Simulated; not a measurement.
## LiBr (Fm-3m): H_i (bond centre, by Br), q = +1

Aim: the structure, spin and electronic states of H_i (bond centre, by Br) in LiBr (Fm-3m) with charge +1. The model is a cell of 128 host atoms with 1 H put in.

Main program and level: unnamed code; plane-wave PAW DFT, PBE; relaxation and single points of a defect supercell at fixed charge in a uniform background.

## 1. The starting structure

The cell holds 129 atoms: 64 Li, 64 Br and 1 H. Cell: a = 15.581 Å, b = 15.581 Å, c = 15.581 Å, α = 60.0°, β = 60.0°, γ = 60.0°. It derives from LiBr (space group Fm-3m). Nearest the centre at fractional (0.312, 0.438, 0.688): H129 at 0.00 Å, Li55 at 1.38 Å, Br46 at 1.38 Å, Br16 at 3.08 Å, Br54 at 3.08 Å, Br48 at 3.08 Å, Br22 at 3.08 Å, Li47 at 3.08 Å. The cell carries charge +1.

Known beforehand: the electronic dielectric constant, 3.56, and the static one, 12.63, from a response run on this crystal (DFPT, PBEsol) at that run's own cell.

The cell's shortest repeat is 15.6 Å.

## 2. Relaxing the atoms, PBE

Random displacements of about 0.05 Å break the site symmetry at the start, so that the relaxation can reach a distorted minimum if there is one. Forces are taken at the zone centre alone. The cell holds 1 electron fewer than the neutral one, with a uniform background that keeps it neutral on the whole.

qp1.relax_smeared/input.yaml reads:

```yaml
crystal:
  lattice:
    - [0.0, 2.75444022, 2.75444022]
    - [2.75444022, 0.0, 2.75444022]
    - [2.75444022, 2.75444022, 0.0]
  atoms:
    - { symbol: Li, position: [0.0, 0.0, 0.0] }
    - { symbol: Br, position: [0.5, 0.5, 0.5] }
  supercell: [4, 4, 4]
  defects: [{ interstitial: { symbol: H, position: [0.3125, 0.4375, 0.6875] } }]
total_charge: 1
basis:
  ecutwfc: 420
  xc_grid: 2
hamiltonian:
  xc: pbe
kpoints:
  mp_grid: { grid: [1, 1, 1] }
scf:
  occupations: { method: fermi_dirac, width: 0.01 }
  max_iter: 60
output:
  forces: true
  charged_corrections: { epsilon: 3.56, static_epsilon: 12.63 }
relax:
  f_tol: 0.01
  max_steps: 80
  random_displacement: { amplitude: 0.05, seed: 7 }
checkpoint:
  write: "../qp1.relax_smeared.run"
  compress: false
  write_wavefunctions: true
  write_every: 100000
```

Launch:

```sh
dft run input.yaml --threads 4 --pin off --max-ram 7536MiB --backend cpu --events-out ev --progress --plain --runs-dir out
```

Numbers of over 12 decimals in the logs are rounded to 6 here.

Output:

```text
[... repeated set-up lines and file paths are left out, and long positions are rounded to six places ...]
Engine: dft, x86_64-unknown-linux-gnu
Pseudopotentials: kind: paw
Pseudopotential: Li, paw, valence charge 3, recommended cutoff 420 eV (normal), Li.paw
Pseudopotential: Br, paw, valence charge 7, recommended cutoff 420 eV (normal), Br.paw
Pseudopotential: H, paw, valence charge 1, recommended cutoff 420 eV (normal), H.paw
Functional definition: PBE
  parameter kappa = 0.804
  parameter beta = 0.066725
  exchange = pbe_x(kappa = kappa, mu = beta*pi^2/3)
  correlation = pbe_c(beta = beta)
Crystal: 129 atoms, lattice volume = 2674.915 Å³
Basis set: ecut = 420 eV, 52201 PW (Γ), exchange–correlation on 216×216×216 points (8 copies of the dense FFT grid, shifted against one another)
Bands: 449, of which v1, the nominal top of the filled ones, is band 320 counted from 1 (319 counted from 0)
Symmetry: 1 space group operations
k-points: 1
Non-local potential: Li, projectors of the file, l = 0: 3, l = 1: 2, l = 2: 1
Non-local potential: Br, projectors of the file, l = 0: 2, l = 1: 2, l = 2: 2
Non-local potential: H, projectors of the file, l = 0: 2, l = 1: 1
PAW form: soft (Blöchl's): semilocal exchange-correlation on the pseudo side does not see the compensation charge
PAW one-centre angular grid: Li, 110 points (default); XC on 64 Gauss nodes
PAW one-centre angular grid: Br, 110 points (default); XC on 64 Gauss nodes
PAW one-centre angular grid: H, 110 points (default); XC on 64 Gauss nodes
Initial density: superposition of atomic densities (neutral atoms scaled as one to the charged cell's electrons: chi_scale 0, normalization atom), corrected by the library's trained network
Initial wavefunctions: pseudopotential atomic-orbital guess
Functional: x = pbe(κ = 0.804, μ = 0.219515), c = pbe(β = 0.066725)
SCF iter   1: F=—  HF=-191436.740016 eV  |F-HF|=—  |Δ(HF+E_count)|=         —  Δρ=2.41e-3  dr2=5.57e-1  ethr=1.77e-3  ⟨swp⟩=9.0  Hψ=2347  notcnv=0  defer=78
preconditioner: auto → Resta (q_TF=auto, 2.150 Å⁻¹)  ε∞=2.9  [insulator: Δε(μ)=2.874 eV  Ē_g=11.758 eV  σ=0.010 eV  W_gap=1.00  n_scr=458 (ndim 8)  ℏωp=16.2 eV  f_vac=0.000  D(μ)=0.00/eV (n_scr^D=0)  ε∞_Penn≈2.9]
SCF iter   2: F=—  HF=-191436.583047 eV  |F-HF|=—  |Δ(HF+E_count)|=   1.57e-1  Δρ=1.21e-3  dr2=1.19e-1  ethr=8.70e-5  ⟨swp⟩=4.0  Hψ=1042  notcnv=0  defer=123
SCF iter   3: F=—  HF=-191436.537489 eV  |F-HF|=—  |Δ(HF+E_count)|=   4.56e-2  Δρ=3.72e-4  dr2=6.78e-3  ethr=1.85e-5  ⟨swp⟩=4.0  Hψ=1046  notcnv=0  defer=123
SCF iter   4: F=—  HF=-191436.536526 eV  |F-HF|=—  |Δ(HF+E_count)|=   9.63e-4  Δρ=9.86e-5  dr2=3.97e-4  ethr=1.06e-6  ⟨swp⟩=3.0  Hψ=849  notcnv=0  defer=123
SCF iter   5: F=—  HF=-191436.537129 eV  |F-HF|=—  |Δ(HF+E_count)|=   6.02e-4  Δρ=2.40e-5  dr2=2.46e-5  ethr=6.20e-8  ⟨swp⟩=3.0  Hψ=707  notcnv=0  defer=123
SCF iter   6: F=-191436.537136 eV  HF=-191436.537136 eV  |F-HF|=5.97e-7  |Δ(HF+E_count)|=   7.08e-6  Δρ=5.94e-6  dr2=1.12e-6  ethr=3.91e-10  ⟨swp⟩=6.0  Hψ=1354  notcnv=0
SCF 1 converged in 6 iterations: F = -191436.537136 eV  dr2 = 1.12e-6
  greatest PAW one-centre occupation: 1.000 electrons in one spin orbital (limit 2), on the Li atom at site 54 (counted from 0), in its partial waves of l = 0
relax step   1: F+E_penalty+E_count = -191436.53713647 eV  Δ(F+E_penalty+E_count) = +0.000e0 eV  max|allowed force component| = 4.202e0 eV/Å  Δτ_max = 0.0000 Å  (6 SCF iters, dr2 threshold 2.50e-6 eV, accepted)
[... the SCF cycles and remarks between the steps are left out from here to the last step ...]
relax step   2: F+E_penalty+E_count = -191437.91790182 eV  Δ(F+E_penalty+E_count) = -1.381e0 eV  max|allowed force component| = 2.497e0 eV/Å  Δτ_max = 0.1935 Å  (5 SCF iters, dr2 threshold 1.00e-4 eV, accepted)
relax step   3: F+E_penalty+E_count = -191438.43068808 eV  Δ(F+E_penalty+E_count) = -5.128e-1 eV  max|allowed force component| = 1.864e0 eV/Å  Δτ_max = 0.2000 Å  (5 SCF iters, dr2 threshold 1.00e-4 eV, accepted)
relax step   4: F+E_penalty+E_count = -191438.75235465 eV  Δ(F+E_penalty+E_count) = -3.217e-1 eV  max|allowed force component| = 1.230e0 eV/Å  Δτ_max = 0.1949 Å  (4 SCF iters, dr2 threshold 1.00e-4 eV, accepted)
relax step   5: F+E_penalty+E_count = -191438.92868174 eV  Δ(F+E_penalty+E_count) = -1.763e-1 eV  max|allowed force component| = 7.064e-1 eV/Å  Δτ_max = 0.1948 Å  (4 SCF iters, dr2 threshold 1.00e-4 eV, accepted)
relax step   6: F+E_penalty+E_count = -191439.03338291 eV  Δ(F+E_penalty+E_count) = -1.047e-1 eV  max|allowed force component| = 3.150e-1 eV/Å  Δτ_max = 0.1949 Å  (4 SCF iters, dr2 threshold 1.00e-4 eV, accepted)
relax step   7: F+E_penalty+E_count = -191439.11487979 eV  Δ(F+E_penalty+E_count) = -8.150e-2 eV  max|allowed force component| = 1.444e-1 eV/Å  Δτ_max = 0.2000 Å  (5 SCF iters, dr2 threshold 1.97e-5 eV, accepted)
relax step   8: F+E_penalty+E_count = -191439.17416595 eV  Δ(F+E_penalty+E_count) = -5.929e-2 eV  max|allowed force component| = 8.587e-2 eV/Å  Δτ_max = 0.1950 Å  (5 SCF iters, dr2 threshold 4.15e-6 eV, accepted)
relax step   9: F+E_penalty+E_count = -191439.20498086 eV  Δ(F+E_penalty+E_count) = -3.081e-2 eV  max|allowed force component| = 8.642e-2 eV/Å  Δτ_max = 0.1944 Å  (6 SCF iters, dr2 threshold 1.55e-6 eV, accepted)
relax step  10: F+E_penalty+E_count = -191439.20779832 eV  Δ(F+E_penalty+E_count) = -2.817e-3 eV  max|allowed force component| = 9.757e-3 eV/Å  Δτ_max = 0.0569 Å  (5 SCF iters, dr2 threshold 2.64e-6 eV, accepted)
relax step  11: F+E_penalty+E_count = -191439.20779843 eV  Δ(F+E_penalty+E_count) = -1.095e-7 eV  max|allowed force component| = 9.790e-3 eV/Å  Δτ_max = 0.0000 Å  (3 SCF iters, accepted)
SCF iter   1: F=—  HF=-191439.207541 eV  |F-HF|=—  |Δ(HF+E_count)|=         —  Δρ=2.58e-4  dr2=2.02e-3  ethr=4.38e-6  ⟨swp⟩=7.0  Hψ=1577  notcnv=0  defer=90
SCF iter   2: F=—  HF=-191439.207281 eV  |F-HF|=—  |Δ(HF+E_count)|=   2.60e-4  Δρ=1.32e-4  dr2=3.70e-4  ethr=3.15e-7  ⟨swp⟩=2.0  Hψ=699  notcnv=0  defer=91
SCF iter   3: F=—  HF=-191439.207224 eV  |F-HF|=—  |Δ(HF+E_count)|=   5.69e-5  Δρ=2.86e-5  dr2=2.52e-5  ethr=5.79e-8  ⟨swp⟩=2.0  Hψ=632  notcnv=0  defer=91
SCF iter   4: F=—  HF=-191439.208035 eV  |F-HF|=—  |Δ(HF+E_count)|=   8.11e-4  Δρ=5.59e-6  dr2=9.20e-7  ethr=3.94e-9  ⟨swp⟩=3.0  Hψ=647  notcnv=0  defer=91
SCF iter   5: F=-191439.208035 eV  HF=-191439.208035 eV  |F-HF|=2.56e-9  |Δ(HF+E_count)|=   5.35e-7  Δρ=1.27e-6  dr2=6.31e-8  ethr=1.56e-11  ⟨swp⟩=5.0  Hψ=1467  notcnv=0
SCF 12 converged in 5 iterations: F = -191439.208035 eV  dr2 = 6.31e-8
relax step  12: F+E_penalty+E_count = -191439.20803505 eV  Δ(F+E_penalty+E_count) = -2.366e-4 eV  max|allowed force component| = 6.170e-3 eV/Å  Δτ_max = 0.0285 Å  (5 SCF iters, accepted)
NSCF: frozen V_eff on 1 k-points
the band table was solved once a step of the walk had ended and its energy, with any forces and stress, was formed, with the checks that follow a solve (2098 applications of the Hamiltonian). They found nothing against the state; [...]
SCF converged after 5 iterations
Free energy (F): -191439.208035 eV
Harris-Foulkes:  -191439.208035 eV  (|F-HF|=2.56e-9)
Internal energy: -191439.208035 eV  (E = F + TS)
E sigma→0 (E₀):  -191439.208035 eV
Fermi energy:    4.331269 eV
--- Per-component energies (eV) ---
  E_band       = -6557.370853
  E_kinetic    = 9966.089790
  E_local      = -20075.523663  (includes V_loc(G=0)·N_el)
  E_nonlocal   = 2374.558294
  E_hartree    = 5154.563023
  E_xc         = -17661.609246
  E_vxc        = -7573.596680  (∫ρ·V_xc dr)
  E_paw        = -145128.047776  (= ΣΔE_a)
  E_vpaw       = -1558.030087  (= ΣTr[D̂ρ^β])
  E_aug_tail   = -0.000562  (compensation charges beyond the density's cutoff)
  E_ewald      = -26069.237895
  E_smearing   = -0.000000  (= −TS)
  E_closure    = -0.000000  (closes the sum)
  E_deformation_potential = 10.533391  (in the stress; not in F)
  Σ components = -191439.208035   (vs F -191439.208035, Δ=0.00e0)
--- Forces (eV/Å), atoms counted from 1 ---
  atom   1  Li    -0.00087723     0.00034635    -0.00092581
  atom   2  Br     0.00070103    -0.00040454     0.00021832
  [... 13 atoms left out ...]
  atom  16  Br    -0.00133755    -0.00048821     0.00222500
  [... 5 atoms left out ...]
  atom  22  Br     0.00071755    -0.00021682    -0.00056925
  [... 23 atoms left out ...]
  atom  46  Br    -0.00449468     0.00347580    -0.00429338
  atom  47  Li     0.00029624    -0.00011644    -0.00036444
  atom  48  Br    -0.00043277    -0.00143555     0.00041380
  [... 5 atoms left out ...]
  atom  54  Br    -0.00055203     0.00186346     0.00010517
  atom  55  Li     0.00058153     0.00041246    -0.00135679
  [... 23 atoms left out ...]
  atom  79  Li     0.00063811    -0.00068114     0.00029058
  [... 5 atoms left out ...]
  atom  85  Li    -0.00118744     0.00042976     0.00074564
  [... 43 atoms left out ...]
  atom 129  H      0.00616957    -0.00301595    -0.00148825
  max |Σ_I F_I| component: 6.80e-5 eV/Å
--- Charged-cell corrections in eV (Makov–Payne, q = +1.000 e, ε = 12.630) ---
  F (periodic)     = -191439.208035  (uncorrected; the corrections below are reported, never added to it)
  E_corr1          = +0.118610  (monopole, q²α_M/2εL)
  F Makov-Payne    = -191439.089425  (F + E_corr1; no measured alignment; for a localised charge, not one spread in a band: unchecked)
  no potential alignment in this run, which stands beside a crystal: run the host's input off dft write-host-input, and read the two finished runs by dft place-levels (neither reads a slab, a wire or a sheet, whose cell leaves a vacuum)
--- Band table (eV) ---
  k-point 0: bands = ["-42.4987", "-42.4985", "-42.4407", "-42.4403", [... 441 left out ...] "10.8224", "10.8231", "10.8263", "10.8388"]
--- Relaxed structure (12 steps of the walk, 12 accepted, 0 SCFs on fresh bases) ---
  F+E_penalty+E_count = -191439.20803505 eV   max|allowed force component| = 6.170e-3 eV/Å
  atoms:
    - { symbol: Li, position: [-0.002933, -0.000298, 0.002944] }
    - { symbol: Br, position: [0.124464, 0.123896, 0.126180] }
    [... 13 atoms left out ...]
    - { symbol: Br, position: [0.121026, 0.371982, 0.879017] }
    [... 5 atoms left out ...]
    - { symbol: Br, position: [0.123254, 0.624124, 0.627608] }
    [... 23 atoms left out ...]
    - { symbol: Br, position: [0.374523, 0.389520, 0.625389] }
    - { symbol: Li, position: [0.237617, 0.239987, 0.762423] }
    - { symbol: Br, position: [0.372423, 0.374945, 0.876790] }
    [... 5 atoms left out ...]
    - { symbol: Br, position: [0.374607, 0.609627, 0.625389] }
    - { symbol: Li, position: [0.221361, 0.499677, 0.778563] }
    [... 23 atoms left out ...]
    - { symbol: Li, position: [0.505199, 0.244300, 0.756202] }
    [... 5 atoms left out ...]
    - { symbol: Li, position: [0.527689, 0.499749, 0.472204] }
    [... 43 atoms left out ...]
    - { symbol: H, position: [0.374839, 0.499429, 0.625320] }
```

The job ended after 3.7 min (4 threads of Intel Xeon Platinum 8259CL at 2.50GHz (Skylake/Cascade Lake), shared host; peak memory 3.7 GiB; 14 min of CPU time).

The steps of the relaxation:

```
step  energy less that of the first step (eV)  largest force component (eV/Å)
   1                                   0.0000                          4.2019
   2                                  -1.3808                          2.4971
   3                                  -1.8936                          1.8637
   4                                  -2.2152                          1.2301
   5                                  -2.3915                          0.7064
   6                                  -2.4962                          0.3150
   7                                  -2.5777                          0.1444
   8                                  -2.6370                          0.0859
   9                                  -2.6678                          0.0864
  10                                  -2.6707                          0.0098
  11                                  -2.6707                          0.0098
  12                                  -2.6709                          0.0062
```

The atoms that moved most (Å, from the sites as typed, ahead of the random displacement):

```
atom      dx      dy      dz  length
H129  -0.004   0.002   1.368   1.368
Li55   0.310  -0.001  -0.320   0.445
Li85  -0.310  -0.001   0.301   0.433
Li47   0.025   0.000  -0.248   0.249
Li63   0.240   0.000  -0.034   0.242
Br54  -0.166   0.000  -0.175   0.241
Li77  -0.235   0.000   0.014   0.236
Li93  -0.024   0.000   0.228   0.229
```

The largest force component ends at 0.0062 eV/Å, within the tolerance of 0.01 eV/Å. The energy fell by 2.67 eV, counted from the randomly displaced start.

Neighbours of H129 at the end:

```
atom  distance (Å)
Br46         1.714
Br54         1.716
Li85         2.384
Li55         2.390
Br78         3.378
Br52         3.381
Br48         3.383
Br22         3.385
```

Among the atoms that came to bonding distance: Br54–H129 1.72 Å (from 3.08).

[end of part 1 of 2]

[Logs are printed without paths, hosts, clocks, repeated set-up lines and the standing remarks that a program may print on its own settings, such as how far it seeks lower states.]

[Hosts, paths, dates, database ids (printed as entryN), source tags and the programs' standing remarks are cut or masked in the printed files.]

[A defect's name tells the site on which it was built; relaxed atoms can leave that site.]

[For some hosts the program warned that the k-mesh of the response run may be too coarse for force constants and the static dielectric constant; such warnings are not shown here.]
